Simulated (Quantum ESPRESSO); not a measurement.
# MgS (Niningerite) under biaxial strain, [111] free, part 2 of 3

How do the gap, the valleys and the masses of MgS (Niningerite) change in a film strained to its substrate, grown along [111]? The cell was relaxed beforehand at this level; its volume lies 4.3 % under that of the starting entry.

Quantum ESPRESSO 7.5; DFT LDA, scalar-relativistic, plane waves, GBRV ultrasoft pseudopotentials.

So far, gap (eV): step 4 (band edges, strain +0 %) 2.65; step 6 (strain -0.005) 2.63; step 8 (strain 0.005) 2.58.

## (10) Band edges, strain -1 %

Contents of bands.in:

```
 &control
  verbosity = 'high'
    calculation='bands',
    prefix='x',
    outdir='./tmp',
    pseudo_dir='./pseudo',
 /
 &system
  nbnd = 16
    ibrav=0,
    nat=2,
    ntyp=2,
    ecutwfc=45.0,
    ecutrho=270.0,
    occupations='smearing',
    smearing='gaussian',
    degauss=0.001,
 /
 &electrons
  diago_full_acc = .true.
  diago_thr_init = 1.0d-9
    conv_thr=1.0d-10,
    mixing_beta=0.7,
    electron_maxstep=100,
 /
ATOMIC_SPECIES
 Mg     24.3050  Mg.upf
 S      32.0600  S.upf
CELL_PARAMETERS angstrom
     0.026996990    2.565443415    2.565443415
     2.565443415    0.026996990    2.565443415
     2.565443415    2.565443415    0.026996990
ATOMIC_POSITIONS crystal
 Mg     0.000000000   0.000000000   0.000000000
 S      0.500000000   0.500000000   0.500000000
K_POINTS crystal
 159
   0.000000000  0.500000000  0.500000000 1
   0.000171868  0.516332120  0.516332120 1
   0.016332120  0.500171868  0.516332120 1
   0.016332120  0.516332120  0.500171868 1
   0.011670082  0.511670082  0.523097106 1
  -0.011427024  0.511427024  0.500000000 1
   0.011670082  0.523097106  0.511670082 1
  -0.011427024  0.500000000  0.511427024 1
      [... 151 more points cut here ...]
```

On the command line:

```console
$ OMP_NUM_THREADS=1 mpirun -n 4 pw.x -nk 4 -in bands.in > bands.out
```

Log:

```text
[banner, memory and clock lines left out]
Program PWSCF v.7.5

     Atomic positions and unit cell read from directory:
     ./tmp/x.save/

     Message from routine setup:
     using ibrav=0 with symmetry is DISCOURAGED, use correct ibrav instead

     G-vector sticks info

     bravais-lattice index     =            0
     lattice parameter (alat)  =       6.8563  a.u.
     unit-cell volume          =     224.2870 (a.u.)^3
     number of atoms/cell      =            2
     number of atomic types    =            2
     number of electrons       =        16.00
[...]
k = 0.7340-0.0037-0.0037 (  1146 PWs)   bands (ev):

   -67.1790 -34.6212 -34.6169 -34.6147  -4.3739   2.1751   4.8149   4.9569
[...]
k = 0.7109 0.0194-0.0037 (  1145 PWs)   bands (ev):

[...]
k = 0.7109-0.0037 0.0194 (  1145 PWs)   bands (ev):

[...]
[... levels at further points cut ...]
          k = 0.0717 0.0184-0.0279 (  1150 PWs)   bands (ev):

   -67.1797 -34.6139 -34.6136 -34.6109  -6.2308   6.4196   6.5988   6.7195
    10.9458  14.2499  14.5429  14.6918  16.5023  16.9172  19.5731  20.2216

     XML data file, pseudopotentials, collected wavefunctions
```

Elapsed: 12 s, on 4 MPI ranks of Arm Neoverse V1, shared host; peak memory 0.21 GiB; 48 s of CPU time.

Principal masses from central differences at 0.008 and 0.03 1/Å; none where several bands meet, where no mass tensor could be fitted or where the gap at the point is too small for a parabola; 0.04 and 0.08 1/Å away from Γ, extrapolated to zero step, since the plane-wave count jumps with k; further search points (duplicates, points on the flank of a listed extremum, points without a mass tensor) are left out. Band extrema:

```csv
band,point,k1,k2,k3,valleys in the zone,degeneracy,E - E_VBM (eV),direct gap there (eV),m1 (m_e),m2 (m_e),m3 (m_e),DOS mass of one valley (m_e),conductivity mass (m_e),non-parabolicity (1/eV)
conduction,X,0,0.5,0.5,3,1,2.619,4.437,0.261,0.314,0.532,0.352,0.337,-
valence,Γ,0,0,0,1,2,0,3.887,-,-,-,-,-,-
```

The gap is 2.619 eV, -29 meV against the first member of the series.

## (11) Cell, strain +1 %

The cell differs from the one that the last finished run ended in (α 59.3 → 60.7°, β 59.3 → 60.7°, γ 59.3 → 60.7°; other edges change by under 0.2 %).

Contents of scf.in:

```
 &control
    calculation='scf',
    prefix='x',
    outdir='./tmp',
    pseudo_dir='./pseudo',
    tprnfor=.true.,
    tstress=.true.,
 /
 &system
    ibrav=0,
    nat=2,
    ntyp=2,
    ecutwfc=45.0,
    ecutrho=270.0,
    occupations='smearing',
    smearing='gaussian',
    degauss=0.001,
 /
 &electrons
    conv_thr=1.0d-10,
    mixing_beta=0.7,
    electron_maxstep=100,
 /
ATOMIC_SPECIES
 Mg     24.3050  Mg.upf
 S      32.0600  S.upf
CELL_PARAMETERS angstrom
    -0.026712092    2.563016079    2.563016079
     2.563016079   -0.026712092    2.563016079
     2.563016079    2.563016079   -0.026712092
ATOMIC_POSITIONS crystal
 Mg     0.000000000   0.000000000   0.000000000
 S      0.500000000   0.500000000   0.500000000
K_POINTS automatic
 6 6 6 0 0 0
```

On the command line:

```console
$ OMP_NUM_THREADS=1 mpirun -n 4 pw.x -nk 4 -in scf.in > scf.out
```

Log:

```text
[banner, memory and clock lines left out]
Program PWSCF v.7.5

     Message from routine setup:
     using ibrav=0 with symmetry is DISCOURAGED, use correct ibrav instead

     G-vector sticks info

     bravais-lattice index     =            0
     lattice parameter (alat)  =       6.8498  a.u.
     unit-cell volume          =     230.7901 (a.u.)^3
     number of atoms/cell      =            2
     number of atomic types    =            2
[...]
Total force =     0.000000     Total SCF correction =     0.000000

     Computing stress (Cartesian axis) and pressure

          total   stress  (Ry/bohr**3)                   (kbar)     P=      -11.48
  -0.00007804   0.00003903   0.00003903          -11.48        5.74        5.74
   0.00003903  -0.00007804   0.00003903            5.74      -11.48        5.74
   0.00003903   0.00003903  -0.00007804            5.74        5.74      -11.48

     XML data file, charge density, pseudopotentials, collected wavefunctions
[key lines of the parts left out:]
!    total energy              =    -149.37561999 Ry
the Fermi energy is     7.5910 ev
convergence has been achieved in   9 iterations
```

The job ended after 4 s (4 MPI ranks; peak memory 0.21 GiB).

With a free strain of -0.56 %, built into this cell, the stress on the free axis is gone.

## (12) Band edges, strain +1 %

Contents of bands.in:

```
 &control
  verbosity = 'high'
    calculation='bands',
    prefix='x',
    outdir='./tmp',
    pseudo_dir='./pseudo',
 /
 &system
  nbnd = 16
    ibrav=0,
    nat=2,
    ntyp=2,
    ecutwfc=45.0,
    ecutrho=270.0,
    occupations='smearing',
    smearing='gaussian',
    degauss=0.001,
 /
 &electrons
  diago_full_acc = .true.
  diago_thr_init = 1.0d-9
    conv_thr=1.0d-10,
    mixing_beta=0.7,
    electron_maxstep=100,
 /
ATOMIC_SPECIES
 Mg     24.3050  Mg.upf
 S      32.0600  S.upf
CELL_PARAMETERS angstrom
    -0.026712092    2.563016079    2.563016079
     2.563016079   -0.026712092    2.563016079
     2.563016079    2.563016079   -0.026712092
ATOMIC_POSITIONS crystal
 Mg     0.000000000   0.000000000   0.000000000
 S      0.500000000   0.500000000   0.500000000
K_POINTS crystal
 106
   0.000000000  0.500000000  0.500000000 1
  -0.000170054  0.516316667  0.516316667 1
   0.016316667  0.499829946  0.516316667 1
   0.016316667  0.516316667  0.499829946 1
   0.011417379  0.511417379  0.523075252 1
  -0.011657873  0.511657873  0.500000000 1
   0.011417379  0.523075252  0.511417379 1
  -0.011657873  0.500000000  0.511657873 1
      [... 98 more points cut here ...]
```

On the command line:

```console
$ OMP_NUM_THREADS=1 mpirun -n 4 pw.x -nk 4 -in bands.in > bands.out
```

Log:

```text
[banner, memory and clock lines left out]
Program PWSCF v.7.5

     Atomic positions and unit cell read from directory:
     ./tmp/x.save/

     Message from routine setup:
     using ibrav=0 with symmetry is DISCOURAGED, use correct ibrav instead

     G-vector sticks info

     bravais-lattice index     =            0
     lattice parameter (alat)  =       6.8498  a.u.
     unit-cell volume          =     230.7901 (a.u.)^3
     number of atoms/cell      =            2
     number of atomic types    =            2
     number of electrons       =        16.00
[...]
k = 0.7266 0.0037 0.0037 (  1166 PWs)   bands (ev):

   -67.5717 -35.0113 -35.0067 -35.0056  -4.6441   1.9883   4.5424   4.6793
[...]
k = 0.7035 0.0267 0.0037 (  1166 PWs)   bands (ev):

[...]
k = 0.7035 0.0037 0.0267 (  1166 PWs)   bands (ev):

[...]
[... levels at further points cut ...]
          k = 0.0100-0.0100-0.0100 (  1211 PWs)   bands (ev):

   -67.5723 -35.0054 -35.0027 -35.0027  -6.4426   6.3124   6.3277   6.4697
    10.0980  14.0609  14.0710  14.3425  16.5645  16.5655  18.8133  19.5510

     XML data file, pseudopotentials, collected wavefunctions
```

It took 9.4 s on 4 MPI ranks; peak memory 0.21 GiB; 37 s of CPU time.

Principal masses from central differences at 0.008 and 0.03 1/Å; none where several bands meet, where no mass tensor could be fitted or where the gap at the point is too small for a parabola; 0.04 and 0.08 1/Å away from Γ, extrapolated to zero step, since the plane-wave count jumps with k. Band extrema:

```csv
band,point,k1,k2,k3,valleys in the zone,degeneracy,E - E_VBM (eV),direct gap there (eV),m1 (m_e),m2 (m_e),m3 (m_e),DOS mass of one valley (m_e),conductivity mass (m_e),non-parabolicity (1/eV)
conduction,X,0,0.5,0.5,3,1,2.518,4.315,0.263,0.309,0.527,0.35,0.336,-
valence,Γ,0,0,0,1,1,0,3.609,0.187,2.08,2.08,0.931,0.476,-
```

The gap is 2.518 eV, -130 meV against the first member of the series.

## (13) Cell, strain -1.5 %

The cell differs from the one that the last finished run ended in (α 60.7 → 59.0°, β 60.7 → 59.0°, γ 60.7 → 59.0°; other edges change by under 0.2 %).

Changes to scf.in since step 11:

```diff
@@ -27,5 +27,5 @@
 CELL_PARAMETERS angstrom
-    -0.026712092    2.563016079    2.563016079
-     2.563016079   -0.026712092    2.563016079
-     2.563016079    2.563016079   -0.026712092
+     0.040444204    2.566070192    2.566070192
+     2.566070192    0.040444204    2.566070192
+     2.566070192    2.566070192    0.040444204
 ATOMIC_POSITIONS crystal
```

On the command line:

```console
$ OMP_NUM_THREADS=1 mpirun -n 4 pw.x -nk 4 -in scf.in > scf.out
```

Log:

```text
[banner, memory and clock lines left out]
Program PWSCF v.7.5

     Message from routine setup:
     using ibrav=0 with symmetry is DISCOURAGED, use correct ibrav instead

     G-vector sticks info

     bravais-lattice index     =            0
     lattice parameter (alat)  =       6.8582  a.u.
     unit-cell volume          =     222.6600 (a.u.)^3
     number of atoms/cell      =            2
     number of atomic types    =            2
[...]
Total force =     0.000000     Total SCF correction =     0.000000

     Computing stress (Cartesian axis) and pressure

          total   stress  (Ry/bohr**3)                   (kbar)     P=       18.96
   0.00012889  -0.00006454  -0.00006454           18.96       -9.49       -9.49
  -0.00006454   0.00012889  -0.00006454           -9.49       18.96       -9.49
  -0.00006454  -0.00006454   0.00012889           -9.49       -9.49       18.96

     XML data file, charge density, pseudopotentials, collected wavefunctions
[key lines of the parts left out:]
!    total energy              =    -149.37520249 Ry
the Fermi energy is     7.0153 ev
convergence has been achieved in   8 iterations
```

Wall time 3.8 s (4 MPI ranks); peak memory 0.21 GiB; 15 s of CPU time.

With a free strain of +0.87 %, built into this cell, the stress on the free axis is gone.

## (14) Band edges, strain -1.5 %

Contents of bands.in:

```
 &control
  verbosity = 'high'
    calculation='bands',
    prefix='x',
    outdir='./tmp',
    pseudo_dir='./pseudo',
 /
 &system
  nbnd = 16
    ibrav=0,
    nat=2,
    ntyp=2,
    ecutwfc=45.0,
    ecutrho=270.0,
    occupations='smearing',
    smearing='gaussian',
    degauss=0.001,
 /
 &electrons
  diago_full_acc = .true.
  diago_thr_init = 1.0d-9
    conv_thr=1.0d-10,
    mixing_beta=0.7,
    electron_maxstep=100,
 /
ATOMIC_SPECIES
 Mg     24.3050  Mg.upf
 S      32.0600  S.upf
CELL_PARAMETERS angstrom
     0.040444204    2.566070192    2.566070192
     2.566070192    0.040444204    2.566070192
     2.566070192    2.566070192    0.040444204
ATOMIC_POSITIONS crystal
 Mg     0.000000000   0.000000000   0.000000000
 S      0.500000000   0.500000000   0.500000000
K_POINTS crystal
 106
   0.000000000  0.500000000  0.500000000 1
   0.000257476  0.516336110  0.516336110 1
   0.016336110  0.500257476  0.516336110 1
   0.016336110  0.516336110  0.500257476 1
   0.011733437  0.511733437  0.523102749 1
  -0.011369311  0.511369311  0.500000000 1
   0.011733437  0.523102749  0.511733437 1
  -0.011369311  0.500000000  0.511369311 1
      [... 98 more points cut here ...]
```

On the command line:

```console
$ OMP_NUM_THREADS=1 mpirun -n 4 pw.x -nk 4 -in bands.in > bands.out
```

Log:

```text
[banner, memory and clock lines left out]
Program PWSCF v.7.5

     Atomic positions and unit cell read from directory:
     ./tmp/x.save/

     Message from routine setup:
     using ibrav=0 with symmetry is DISCOURAGED, use correct ibrav instead

     G-vector sticks info

     bravais-lattice index     =            0
     lattice parameter (alat)  =       6.8582  a.u.
     unit-cell volume          =     222.6600 (a.u.)^3
     number of atoms/cell      =            2
     number of atomic types    =            2
     number of electrons       =        16.00
[...]
k = 0.7360-0.0056-0.0056 (  1132 PWs)   bands (ev):

   -67.0789 -34.5223 -34.5178 -34.5142  -4.3024   2.2245   4.8519   5.0660
[...]
k = 0.7129 0.0175-0.0056 (  1132 PWs)   bands (ev):

[...]
k = 0.7129-0.0056 0.0175 (  1132 PWs)   bands (ev):

[...]
[... levels at further points cut ...]
          k = 0.0100-0.0100-0.0100 (  1145 PWs)   bands (ev):

   -67.0796 -34.5144 -34.5143 -34.5102  -6.2297   6.6468   6.8722   6.8868
    10.8140  14.3057  14.6874  14.6990  17.0297  17.0313  19.3187  20.3023

     XML data file, pseudopotentials, collected wavefunctions
```

The job ended after 8.5 s (4 MPI ranks; peak memory 0.21 GiB; 34 s of CPU time).

Principal masses from central differences at 0.008 and 0.03 1/Å; none where several bands meet, where no mass tensor could be fitted or where the gap at the point is too small for a parabola; 0.04 and 0.08 1/Å away from Γ, extrapolated to zero step, since the plane-wave count jumps with k. Band extrema:

```csv
band,point,k1,k2,k3,valleys in the zone,degeneracy,E - E_VBM (eV),direct gap there (eV),m1 (m_e),m2 (m_e),m3 (m_e),DOS mass of one valley (m_e),conductivity mass (m_e),non-parabolicity (1/eV)
conduction,X,0,0.5,0.5,3,1,2.599,4.425,0.25,0.333,0.534,0.354,0.338,-
valence,Γ,0,0,0,1,2,0,3.911,-,-,-,-,-,-
```

The gap is 2.599 eV, -48 meV against the first member of the series.

## (15) Cell, strain +1.5 %

The cell differs from the one that the last finished run ended in (α 59.0 → 61.0°, β 59.0 → 61.0°, γ 59.0 → 61.0°; other edges change by under 0.2 %).

Changes to scf.in since step 13:

```diff
@@ -27,5 +27,5 @@
 CELL_PARAMETERS angstrom
-     0.040444204    2.566070192    2.566070192
-     2.566070192    0.040444204    2.566070192
-     2.566070192    2.566070192    0.040444204
+    -0.040079533    2.562469074    2.562469074
+     2.562469074   -0.040079533    2.562469074
+     2.562469074    2.562469074   -0.040079533
 ATOMIC_POSITIONS crystal
```

On the command line:

```console
$ OMP_NUM_THREADS=1 mpirun -n 4 pw.x -nk 4 -in scf.in > scf.out
```

Log:

```text
[banner, memory and clock lines left out]
Program PWSCF v.7.5

     Message from routine setup:
     using ibrav=0 with symmetry is DISCOURAGED, use correct ibrav instead

     G-vector sticks info

     bravais-lattice index     =            0
     lattice parameter (alat)  =       6.8486  a.u.
     unit-cell volume          =     232.4198 (a.u.)^3
     number of atoms/cell      =            2
     number of atomic types    =            2
[...]
Total force =     0.000000     Total SCF correction =     0.000000

     Computing stress (Cartesian axis) and pressure

          total   stress  (Ry/bohr**3)                   (kbar)     P=      -16.93
  -0.00011509   0.00005754   0.00005754          -16.93        8.46        8.46
   0.00005754  -0.00011509   0.00005754            8.46      -16.93        8.46
   0.00005754   0.00005754  -0.00011509            8.46        8.46      -16.93

     XML data file, charge density, pseudopotentials, collected wavefunctions
[key lines of the parts left out:]
!    total energy              =    -149.37529472 Ry
the Fermi energy is     8.2002 ev
convergence has been achieved in   9 iterations
```

The job ended after 4 s (4 MPI ranks; peak memory 0.21 GiB; 16 s of CPU time).

With a free strain of -0.84 %, built into this cell, the stress on the free axis is gone.

## (16) Band edges, strain +1.5 %

Contents of bands.in:

```
 &control
  verbosity = 'high'
    calculation='bands',
    prefix='x',
    outdir='./tmp',
    pseudo_dir='./pseudo',
 /
 &system
  nbnd = 16
    ibrav=0,
    nat=2,
    ntyp=2,
    ecutwfc=45.0,
    ecutrho=270.0,
    occupations='smearing',
    smearing='gaussian',
    degauss=0.001,
 /
 &electrons
  diago_full_acc = .true.
  diago_thr_init = 1.0d-9
    conv_thr=1.0d-10,
    mixing_beta=0.7,
    electron_maxstep=100,
 /
ATOMIC_SPECIES
 Mg     24.3050  Mg.upf
 S      32.0600  S.upf
CELL_PARAMETERS angstrom
    -0.040079533    2.562469074    2.562469074
     2.562469074   -0.040079533    2.562469074
     2.562469074    2.562469074   -0.040079533
ATOMIC_POSITIONS crystal
 Mg     0.000000000   0.000000000   0.000000000
 S      0.500000000   0.500000000   0.500000000
K_POINTS crystal
 106
   0.000000000  0.500000000  0.500000000 1
  -0.000255154  0.516313185  0.516313185 1
   0.016313185  0.499744846  0.516313185 1
   0.016313185  0.516313185  0.499744846 1
   0.011354742  0.511354742  0.523070327 1
  -0.011715585  0.511715585  0.500000000 1
   0.011354742  0.523070327  0.511354742 1
  -0.011715585  0.500000000  0.511715585 1
      [... 98 more points cut here ...]
```

On the command line:

```console
$ OMP_NUM_THREADS=1 mpirun -n 4 pw.x -nk 4 -in bands.in > bands.out
```

Log:

```text
[banner, memory and clock lines left out]
Program PWSCF v.7.5

     Atomic positions and unit cell read from directory:
     ./tmp/x.save/

     Message from routine setup:
     using ibrav=0 with symmetry is DISCOURAGED, use correct ibrav instead

     G-vector sticks info

     bravais-lattice index     =            0
     lattice parameter (alat)  =       6.8486  a.u.
     unit-cell volume          =     232.4198 (a.u.)^3
     number of atoms/cell      =            2
     number of atomic types    =            2
     number of electrons       =        16.00
[...]
k = 0.7248 0.0055 0.0055 (  1182 PWs)   bands (ev):

   -67.6683 -35.1079 -35.1024 -35.1013  -4.7081   1.9441   4.4440   4.6481
[...]
k = 0.7017 0.0286 0.0055 (  1179 PWs)   bands (ev):

[...]
k = 0.7017 0.0055 0.0286 (  1179 PWs)   bands (ev):

[...]
[... levels at further points cut ...]
          k = 0.0100-0.0100-0.0100 (  1219 PWs)   bands (ev):

   -67.6688 -35.1025 -35.0984 -35.0984  -6.4829   6.2081   6.2234   6.4333
     9.9528  13.9418  13.9515  14.3624  16.4783  16.4798  18.6999  19.4001

     XML data file, pseudopotentials, collected wavefunctions
```

The job ended after 9.1 s (4 MPI ranks; peak memory 0.21 GiB).

Principal masses from central differences at 0.008 and 0.03 1/Å; none where several bands meet, where no mass tensor could be fitted or where the gap at the point is too small for a parabola; 0.04 and 0.08 1/Å away from Γ, extrapolated to zero step, since the plane-wave count jumps with k. Band extrema:

```csv
band,point,k1,k2,k3,valleys in the zone,degeneracy,E - E_VBM (eV),direct gap there (eV),m1 (m_e),m2 (m_e),m3 (m_e),DOS mass of one valley (m_e),conductivity mass (m_e),non-parabolicity (1/eV)
conduction,X,0,0.5,0.5,3,1,2.452,4.245,0.254,0.322,0.526,0.35,0.336,-
valence,Γ,0,0,0,1,1,0,3.5,0.188,1.94,1.94,0.89,0.472,-
```

The gap is 2.452 eV, -195 meV against the first member of the series.

## (17) Cell, strain -2 %

The cell differs from the one that the last finished run ended in (α 61.0 → 58.6°, β 61.0 → 58.6°, γ 61.0 → 58.6°; other edges change by under 0.2 %).

Changes to scf.in since step 15:

```diff
@@ -27,5 +27,5 @@
 CELL_PARAMETERS angstrom
-    -0.040079533    2.562469074    2.562469074
-     2.562469074   -0.040079533    2.562469074
-     2.562469074    2.562469074   -0.040079533
+     0.053963591    2.566769143    2.566769143
+     2.566769143    0.053963591    2.566769143
+     2.566769143    2.566769143    0.053963591
 ATOMIC_POSITIONS crystal
```

On the command line:

```console
$ OMP_NUM_THREADS=1 mpirun -n 4 pw.x -nk 4 -in scf.in > scf.out
```

Log:

```text
[banner, memory and clock lines left out]
Program PWSCF v.7.5

     Message from routine setup:
     using ibrav=0 with symmetry is DISCOURAGED, use correct ibrav instead

     G-vector sticks info

     bravais-lattice index     =            0
     lattice parameter (alat)  =       6.8604  a.u.
     unit-cell volume          =     221.0409 (a.u.)^3
     number of atoms/cell      =            2
     number of atomic types    =            2
[...]
Total force =     0.000000     Total SCF correction =     0.000000

     Computing stress (Cartesian axis) and pressure

          total   stress  (Ry/bohr**3)                   (kbar)     P=       25.71
   0.00017477  -0.00008765  -0.00008765           25.71      -12.89      -12.89
  -0.00008765   0.00017477  -0.00008765          -12.89       25.71      -12.89
  -0.00008765  -0.00008765   0.00017477          -12.89      -12.89       25.71

     XML data file, charge density, pseudopotentials, collected wavefunctions
[key lines of the parts left out:]
!    total energy              =    -149.37467839 Ry
the Fermi energy is     8.9174 ev
convergence has been achieved in   8 iterations
```

Elapsed: 3.7 s, on 4 MPI ranks; peak memory 0.21 GiB.

With a free strain of +1.16 %, built into this cell, the stress on the free axis is gone.

[end of part 2 of 3]

[Launcher and loader lines and one remark on files are left out of these logs.]

[Logs are printed without paths, hosts, clocks, repeated set-up lines and the standing remarks that a program may print on its own settings, such as how far it seeks lower states.]

[Hosts, paths, dates, database ids (printed as entryN), source tags and the programs' standing remarks are cut or masked in the printed files.]
